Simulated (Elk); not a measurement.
# KCoF3: spin-resolved bands and density of states

Wanted: the exchange-split electronic structure of KCoF3.

Calculated with Elk 11.2.3 (patched build); PBE with U = 3.50 eV on Co d; all-electron APW+lo, Dirac cores, scalar-relativistic bands.

## (1) Starting point

It takes space group Pm-3m (No. 221, cubic). Conventional cell: a = 4.071 Å, b = 4.071 Å, c = 4.071 Å, α = 90.00°, β = 90.00°, γ = 90.00°. Nearest to K lie 12 F at 2.88 Å. Nearest to Co lie 6 F at 2.04 Å. Nearest to F lie 2 Co at 2.04 Å and 4 K at 2.88 Å. Farther neighbours and most contacts between anions are not listed.

Structure file:

```cif
data_structure
_symmetry_space_group_name_H-M 'Pm-3m'
_symmetry_Int_Tables_number 221
_cell_length_a 4.0710
_cell_length_b 4.0710
_cell_length_c 4.0710
_cell_angle_alpha 90.000
_cell_angle_beta 90.000
_cell_angle_gamma 90.000
_cell_volume 67.47
loop_
_atom_site_label
_atom_site_type_symbol
_atom_site_symmetry_multiplicity
_atom_site_Wyckoff_symbol
_atom_site_fract_x
_atom_site_fract_y
_atom_site_fract_z
_atom_site_occupancy
K1 K 1 a 0.00000 0.00000 0.00000 1
Co1 Co 1 b 0.50000 0.50000 0.50000 1
F1 F 3 c 0.00000 0.50000 0.50000 1
```

## (2) The magnetic state

Bands and densities of states are read from a converged potential, so the magnetic state comes first.

This is the lowest of the starts that converged (ferro +).

Moments are seeded by fields in the spheres (the last three columns under atoms), set against the wanted direction and reduced each loop.

Input file elk.in:

```
tasks
  0
  33
  73

xctype
  20

rgkmax
  7.0

nempty
  12

swidth
  0.001837

reducebf
  0.6

epsengy
  1e-05

maxscl
  100

lmaxi
  3

lmaxo
  10

lmaxapw
  10

spinpol
  .true.

sppath
  './'

avec
  7.69307505335 0.00000000000 0.00000000000
  0.00000000000 7.69307505335 0.00000000000
  0.00000000000 0.00000000000 7.69307505335

atoms
  3
  'K.in'
  1
  0.0000000000 0.0000000000 0.0000000000   0.000000 0.000000 0.000000
  'Co.in'
  1
  0.5000000000 0.5000000000 0.5000000000   0.000000 0.000000 -0.300000
  'F.in'
  3
  0.0000000000 0.5000000000 0.5000000000   0.000000 0.000000 0.000000
  0.5000000000 0.0000000000 0.5000000000   0.000000 0.000000 0.000000
  0.5000000000 0.5000000000 0.0000000000   0.000000 0.000000 0.000000

ngridk
  6 6 6

dft+u
  1 1
  2 2 0.128623 0.000000

plot3d
  0 0 0
  1 0 0
  0 1 0
  0 0 1
  21 21 21
```

Run with:

```
OMP_NUM_THREADS=4 elk
```

Numbers of over 12 decimals in the logs are rounded to 6 here.

What it wrote:

```text
Warning(gndstate): core states of species 2 leak from the muffin-tin :   0.2484643913E-02

--- INFO.OUT ---
┌─────────────────────────┐
│ Elk code version 11.2.3 │
└─────────────────────────┘

All units are atomic (Hartree, Bohr, etc.)

┌─────────────────────────────────────────────────┐
│ Ground-state run starting from atomic densities │
└─────────────────────────────────────────────────┘

Lattice vectors :
   7.693075053       0.000000000       0.000000000
   0.000000000       7.693075053       0.000000000
   0.000000000       0.000000000       7.693075053

Species : 1 (K)
 parameters loaded from : K.in
 name : potassium
 nuclear charge    :   -19.00000000
 electronic charge :    19.00000000
 atomic mass :    71271.84090
 muffin-tin radius :    2.400000000
 number of radial points in muffin-tin :    993
 inner part over the whole radius :   0.9891652203E-02
 number on inner part of muffin-tin    :    697
 approximate nuclear radius :   0.6514746337E-04
 number of mesh points to nuclear radius :    319
 atomic positions (lattice), magnetic fields (Cartesian) :
  1 :   0.00000000  0.00000000  0.00000000    0.00000000  0.00000000  0.00000000

Species : 2 (Co)
 parameters loaded from : Co.in
 name : cobalt
 nuclear charge    :   -27.00000000
 electronic charge :    27.00000000
 atomic mass :    107428.6517
 muffin-tin radius :    2.070838651
 number of radial points in muffin-tin :    993
 inner part over the whole radius :   0.9963265420E-02
 number on inner part of muffin-tin    :    698
 approximate nuclear radius :   0.7243775530E-04
 number of mesh points to nuclear radius :    336
 atomic positions (lattice), magnetic fields (Cartesian) :
  1 :   0.50000000  0.50000000  0.50000000    0.00000000  0.00000000 -0.30000000

Species : 3 (F)
 parameters loaded from : F.in
 name : fluorine
 nuclear charge    :   -9.000000000
 electronic charge :    9.000000000
 atomic mass :    34631.97045
 muffin-tin radius :    1.725698876
 number of radial points in muffin-tin :    593
 inner part over the whole radius :   0.9906494023E-02
 number on inner part of muffin-tin    :    408
 approximate nuclear radius :   0.5278478738E-04
 number of mesh points to nuclear radius :    176
 atomic positions (lattice), magnetic fields (Cartesian) :
  1 :   0.00000000  0.50000000  0.50000000    0.00000000  0.00000000  0.00000000
  2 :   0.50000000  0.00000000  0.50000000    0.00000000  0.00000000  0.00000000
  3 :   0.50000000  0.50000000  0.00000000    0.00000000  0.00000000  0.00000000

Total number of atoms per unit cell :    5
Total muffin-tin volume :    159.6855262
 ratio of muffin-tin to unit cell volume :   0.3507241292

Spin treatment :
 spin-polarised
 global magnetic field (Cartesian) :    0.000000000       0.000000000       0.000000000
 collinear magnetisation in z-direction

Number of Bravais lattice symmetries :   48
Number of crystal symmetries         :   48
Crystal has inversion symmetry
Real symmetric eigensolver will be used

k-point grid :      6     6     6
k-point offset :    0.000000000       0.000000000       0.000000000
k-point set is reduced with full crystal symmetry group
Total number of k-points :       20

Muffin-tin radius times maximum |G+k| :    7.000000000
 using average radius
Maximum |G+k| for APW functions       :    3.627719195
Maximum (1/2)|G+k|²                   :    6.580173279
Maximum |G| for potential and density :    12.00000000
Constant for pseudocharge density :    7
 order of it for each species :   14  14  14
 order of it for pair densities of each species (exact exchange by exxq0 0: 18) :   14  11   7
Radial integration step length :    1

G-vector grid sizes :     30    30    30
Number of G-vectors :    13205

Maximum angular momentum used for
 APW functions            :   10
 outer part of muffin-tin :   10
 inner part of muffin-tin :    3

Number of empty states         :     60
Total number of valence states :    166
Total number of core states    :     28

Third-order local-orbitals added for an l without core states : T
Total number of local-orbitals :     63

Exchange-correlation functional :     20     0     0
 Perdew-Burke-Ernzerhof, Phys. Rev. Lett. 77, 3865 (1996)
 gradient requirement :    1
 generalised gradient approximation (GGA)

DFT+U calculation
 fully localised limit (FLL)
 see Phys. Rev. B 52, R5467 (1995)
 species : 2 (Co), l = 2, U =   0.12862300, J =   0.00000000

Smearing type :    3
 Fermi-Dirac
Smearing width :   0.1837000000E-02
Effective electronic temperature (K) :    580.0787206

Mixing type :    3
 Broyden mixing, J. Phys. A: Math. Gen. 17, L317 (1984)

Kohn-Sham potential initialised from atomic data

┌──────────────────────────────┐
│ Self-consistent loop started │
└──────────────────────────────┘

┌─────────────────┐
│ Loop number : 1 │
└─────────────────┘

Energies :
 Fermi                       :     0.13570347528853E-01
 sum of occupied eigenvalues :     -1314.5145828979
 electron kinetic            :      2323.3145782657
 core electron kinetic       :      2074.1804776862
 Coulomb                     :     -4494.3991841400
 Coulomb potential           :     -3465.0020709732
 nuclear-nuclear             :     -365.62399355826
 electron-nuclear            :     -4803.2570103303
 Hartree                     :      674.48181974858
 Madelung                    :     -2761.8981486534
 xc potential                :     -172.66957249400
 xc effective B-field        :    -0.181648
 external B-field            :      0.000000
 exchange                    :     -121.98053298995
 correlation                 :     -2.937842
 DFT+U                       :     0.358754
 electron entropic           :    -0.17940658456028E-02
 total energy                :     -2295.6460207971
 (external B-field energy excluded from total)

Density of states at Fermi energy :    164.4490451
 (states/Hartree/unit cell)

Estimated indirect band gap :   0.2198137927E-02
 from k-point 9 to k-point 13
Estimated direct band gap   :   0.2475397685E-02
 at k-point 7

Charges :
 core                        :    28.00000000
 valence                     :    45.00000000
 interstitial                :    4.328682972
 muffin-tins (core leakage)
  species : 1 (K)
   atom 1                    :    17.53488895     ( -0.1023886789E-06)
  species : 2 (Co)
   atom 1                    :    24.99351393     (  0.2468832684E-02)
  species : 3 (F)
   atom 1                    :    8.714304716     ( -0.2825527576E-06)
   atom 2                    :    8.714304716     ( -0.2825527576E-06)
   atom 3                    :    8.714304716     ( -0.2825527576E-06)
 total in muffin-tins        :    68.67131703
 total calculated charge     :    72.99753733
 total charge                :    73.00000000
 error                       :   0.2462671310E-02

Moments :
 interstitial                :   0.5620322462E-01
 muffin-tins
  species : 1 (K)
   atom 1                    :  -0.3605591266E-03
  species : 2 (Co)
   atom 1                    :    2.762124788
  species : 3 (F)
   atom 1                    :   0.6067772066E-01
   atom 2                    :   0.6067772066E-01
   atom 3                    :   0.6067772066E-01
 total in muffin-tins        :    2.943797391
 total moment                :    3.000000615

[... earlier loops left out ...]

┌──────────────────┐
│ Loop number : 19 │
└──────────────────┘

Energies :
 Fermi                       :     0.111064
 sum of occupied eigenvalues :     -1305.0049202460
 electron kinetic            :      2319.7560822106
 core electron kinetic       :      2073.7970768459
 Coulomb                     :     -4491.0039421502
 Coulomb potential           :     -3463.6306130452
 nuclear-nuclear             :     -365.62399355826
 electron-nuclear            :     -4797.7206947969
 Hartree                     :      672.34074620497
 Madelung                    :     -2759.1886356276
 xc potential                :     -160.94952224098
 xc effective B-field        :    -0.180867
 external B-field            :      0.000000
 exchange                    :     -121.52314420064
 correlation                 :     -2.938580
 DFT+U                       :     0.367408
 electron entropic           :    -0.15796071243229E-02
 total energy                :     -2295.3437564914
 (external B-field energy excluded from total)

Density of states at Fermi energy :    145.3718003
 (states/Hartree/unit cell)

Estimated indirect band gap :   0.2015879053E-02
 from k-point 10 to k-point 13
Estimated direct band gap   :   0.2367775701E-02
 at k-point 7

Charges :
 core                        :    28.00000000
 valence                     :    45.00000000
 interstitial                :    4.643680356
 muffin-tins (core leakage)
  species : 1 (K)
   atom 1                    :    17.60547579     ( -0.1015683324E-06)
  species : 2 (Co)
   atom 1                    :    25.12105162     (  0.2484643913E-02)
  species : 3 (F)
   atom 1                    :    8.543264077     ( -0.2825106034E-06)
   atom 2                    :    8.543264077     ( -0.2825106034E-06)
   atom 3                    :    8.543264077     ( -0.2825106034E-06)
 total in muffin-tins        :    68.35631964
 total calculated charge     :    72.99752069
 total charge                :    73.00000000
 error                       :   0.2479312924E-02

Moments :
 interstitial                :   0.3929303457E-01
 muffin-tins
  species : 1 (K)
   atom 1                    :  -0.8194843377E-03
  species : 2 (Co)
   atom 1                    :    2.740124669
  species : 3 (F)
   atom 1                    :   0.7380084052E-01
   atom 2                    :   0.7380084052E-01
   atom 3                    :   0.7380084052E-01
 total in muffin-tins        :    2.960707706
 total moment                :    3.000000741

┌──────────────────────────────┐
│ Self-consistent loop stopped │
└──────────────────────────────┘

Warning : core states of species 2 leak from the muffin-tin :   0.2484643913E-02

Wrote STATE.OUT
```

Wall time 17 min (4 threads of Intel Xeon at 2.50GHz (Skylake/Cascade Lake), shared host); peak memory 0.65 GiB; 59 min of CPU time.

Spin moment in the muffin-tin sphere by atom:

```
atom  spin moment in the muffin-tin sphere (μB)
  K1                                       0.00
 Co2                                       2.74
  F3                                       0.07
  F4                                       0.07
  F5                                       0.07
```

This step gave:

* density of states at the Fermi level: 5.342 states/eV/cell
* moment between the spheres: 0.03929 μB
* magnetization: 3.000 μB
* final state: ferromagnetic

## (3) Bands and density of states

The potential is kept. Point names follow a standard table for this cell's lattice and can differ from other conventions. The density of states is interpolated from the levels on the mesh (so its value at the Fermi level can differ from the smeared one of the ground-state run), and the bands are solved anew along a path of special points.

Edit elk.in of step 2 so:

```diff
@@ -1,5 +1,5 @@
 tasks
-  0
-  33
-  73
+  10
+  20
+  15
 
@@ -53,3 +53,3 @@
   1
-  0.5000000000 0.5000000000 0.5000000000   0.000000 0.000000 -0.300000
+  0.5000000000 0.5000000000 0.5000000000   0.000000 0.000000 -0.000300
   'F.in'
@@ -67,7 +67,14 @@
 
-plot3d
-  0 0 0
-  1 0 0
-  0 1 0
-  0 0 1
-  21 21 21
+wplot
+  300 60 1
+  -0.35000 0.25000
+
+plot1d
+  7 84
+  0.00000000 0.00000000 0.00000000
+  0.00000000 0.50000000 0.00000000
+  0.50000000 0.50000000 0.00000000
+  0.00000000 0.00000000 0.00000000
+  0.50000000 0.50000000 0.50000000
+  0.00000000 0.50000000 0.00000000
+  0.50000000 0.50000000 0.50000000
```

Run with:

```
OMP_NUM_THREADS=4 elk
```

What it wrote:

```text
┌─────────────────────────────────┐
│ Elk code version 11.2.3 started │
└─────────────────────────────────┘

Info(readinput): the functional depends on the density's gradient
 muffin-tin radial points multiplied by    2.00000
 (not where nrmtscf is given)

┌───────────────────┐
│ Current task : 10 │
└───────────────────┘
Info(checkmt): changed muffin-tin radius of species 2 (Co) from   2.4000 to   2.0708
Info(checkmt): changed muffin-tin radius of species 3 (F) from   2.0000 to   1.7257

Info(writedos):
 Total density of states written to TDOS.OUT

 Partial density of states written to PDOS_Sss_Aaaaa.OUT
 for all species and atoms

 Spin-quantisation axis :    0.000000000       0.000000000       1.000000000

 Eigenvalues of a random matrix symmetrised with the site
 symmetries in the Yₗₘ basis written to ELMIREP.OUT for all
 species and atoms. Degenerate eigenvalues correspond to
 irreducible representations of each site symmetry group

 Interstitial density of states written to IDOS.OUT

 Fermi energy is at zero in plots

 DOS units are states/Hartree/unit cell

┌───────────────────┐
│ Current task : 20 │
└───────────────────┘

Info(bandstr):
 Band structure plot written to BAND.OUT

 Fermi energy is at zero in plot

 Vertex location lines written to BANDLINES.OUT

┌───────────────────┐
│ Current task : 15 │
└───────────────────┘

Info(writelsj):
 muffin-tin L, S and J expectation values written to LSJ.OUT

┌──────────────────┐
│ Elk code stopped │
└──────────────────┘
```

Wall time 5.1 min (4 threads); peak memory 1.1 GiB.

The electronic bands at the labelled points (eV, zero at the Fermi level; # counts the bands kept):

```
          point  up #11  up #12  up #13  up #14  down #10  down #11  down #12  down #13
              Γ   -3.94   -3.71   -3.71   -3.71     -0.58     -0.58     -0.58      2.72
0.45 of the way   -3.70   -3.14   -3.14   -3.01     -0.57     -0.34     -0.34      2.73
              X   -3.70   -2.77   -2.77   -2.44     -0.56     -0.05     -0.05      2.73
0.45 of the way   -3.16   -2.77   -2.74   -1.81     -0.33     -0.05      0.06      2.88
              M   -2.79   -2.79   -2.65   -1.06     -0.05     -0.05      0.22      2.91
        halfway   -3.11   -3.09   -2.96   -2.24     -0.31     -0.29     -0.12      2.85
              Γ   -3.94   -3.71   -3.71   -3.71     -0.58     -0.58     -0.58      2.72
        halfway   -2.93   -2.93   -2.26   -2.26     -0.13     -0.11     -0.11      3.44
              R   -2.58   -2.58   -1.06   -1.06      0.24      0.24      0.24      4.32
        halfway   -2.74   -2.69   -2.29   -1.56     -0.11      0.08      0.10      3.44
              X   -3.70   -2.77   -2.77   -2.44     -0.56     -0.05     -0.05      2.73
0.47 of the way   -2.75   -2.70   -2.42   -1.63     -0.15      0.06      0.08      3.36
              R   -2.58   -2.58   -1.06   -1.06      0.24      0.24      0.24      4.32
```

The density of states has structure finer than the step of the table below, so its rows give means over 0.5 eV, whole bins alone (the curve runs from -9.52 to 6.75 eV). Peaks (eV: height): up -7.07: 2.49, -5.17: 2.83, -4.30: 6.17, -2.78: 7.73; down -5.44: 7.34, -4.46: 3.46, -3.92: 6.81, -0.05: 6.96; K1 p up -5.39: 0.0334, -4.30: 0.0406, -2.72: 0.011, 5.99: 0.0115; K1 p down -5.44: 0.0362, -4.90: 0.0351, -4.03: 0.0318; Co2 d up -7.07: 0.860, -2.78: 5.13.

Density of states against energy, zero at the Fermi level; means over each step; 7 of 8 lines; values in states/eV/cell:

```
energy (eV)       up    down  K1 p up  K1 p down  Co2 d up  Co2 d down  F3 p up
       -8.5        0       0        0          0         0           0        0
       -8.0  0.00125       0        0          0    2.3e-5           0   2.6e-4
       -7.5     1.06  0.0417   5.5e-4          0     0.188      4.7e-5    0.199
       -7.0     1.81   0.560  0.00202     1.6e-5     0.566     0.00605    0.311
       -6.5     1.67    1.03  0.00407     9.8e-4     0.351      0.0225    0.333
       -6.0     2.22   0.520   0.0153    0.00346     0.317     0.00953    0.449
       -5.5     2.26    4.83   0.0300     0.0255     0.515       0.278    0.411
       -5.0     2.18    2.09   0.0177     0.0306     0.553       0.117    0.403
       -4.5     2.70    2.76   0.0184     0.0218     0.338       0.112    0.616
       -4.0     3.57    4.81   0.0109     0.0222     0.275      0.0393    0.913
       -3.5     2.14    1.35  0.00141     8.4e-4      1.03     0.00204    0.301
       -3.0     4.48       0  0.00482          0      2.96           0    0.398
       -2.5     2.16       0  0.00299          0      1.41           0    0.205
       -2.0    0.773       0   1.4e-4          0     0.438           0   0.0948
       -1.5    0.829       0   1.8e-5          0     0.453           0    0.108
       -1.0    0.154       0        0          0    0.0830           0   0.0226
       -0.5        0    1.43        0     7.3e-5         0        1.25        0
        0.0        0    4.51        0     7.2e-4         0        3.87        0
        0.5        0  0.0610        0     1.6e-5         0      0.0525        0
        1.0        0       0        0          0         0           0        0
        1.5        0       0        0          0         0           0        0
        2.0        0       0        0          0         0           0        0
        2.5        0  0.0739        0     1.4e-5         0      0.0674        0
        3.0  0.00606    1.74   1.3e-5     6.2e-4         0        1.53   4.8e-5
        3.5   0.0612    1.19   4.0e-4    0.00142    3.7e-5       0.974  0.00102
        4.0    0.106    1.05  0.00112    0.00108    1.6e-4       0.805  0.00263
        4.5    0.157   0.161  0.00230    0.00140    4.5e-4      0.0413  0.00514
        5.0    0.232   0.170  0.00434    0.00266    9.8e-4     0.00637  0.00917
        5.5    0.338   0.239  0.00782    0.00461   0.00206     0.00950   0.0152
        6.0    0.444   0.340   0.0109    0.00799   0.00306      0.0137   0.0217
```

## (4) Summary of results

| Quantity | Value |
| --- | --- |
| state | ferromagnetic |
| largest moment | 2.74 μB |

Right at the Fermi level (the table gives means over its steps) the density of states is 0 states/eV a cell for spin up and 6.1 for spin down: one channel has a gap there. Within the window shown, the centres of the Co2 d states of the two spins lie 4.6 eV apart, a rough measure of the splitting of the spins, to which the U adds. The state is the lowest of the starts that converged; no opposed start was among them. These are Kohn–Sham levels without spin–orbit coupling. Under a U a part-filled d shell can order its orbitals; no such lower state was searched for, and the cell's symmetry can forbid it.

[Logs and program files are shortened in this print: banners, set-up blocks, solver, clock and traceback lines can be left out without a mark of their own.]

[Logs are printed without paths, hosts, clocks, repeated set-up lines and the standing remarks that a program may print on its own settings, such as how far it seeks lower states.]

[Hosts, paths, dates, database ids (printed as entryN), source tags and the programs' standing remarks are cut or masked in the printed files.]

[Where a cell is said to come from a database of computed structures, the database is the Materials Project.]
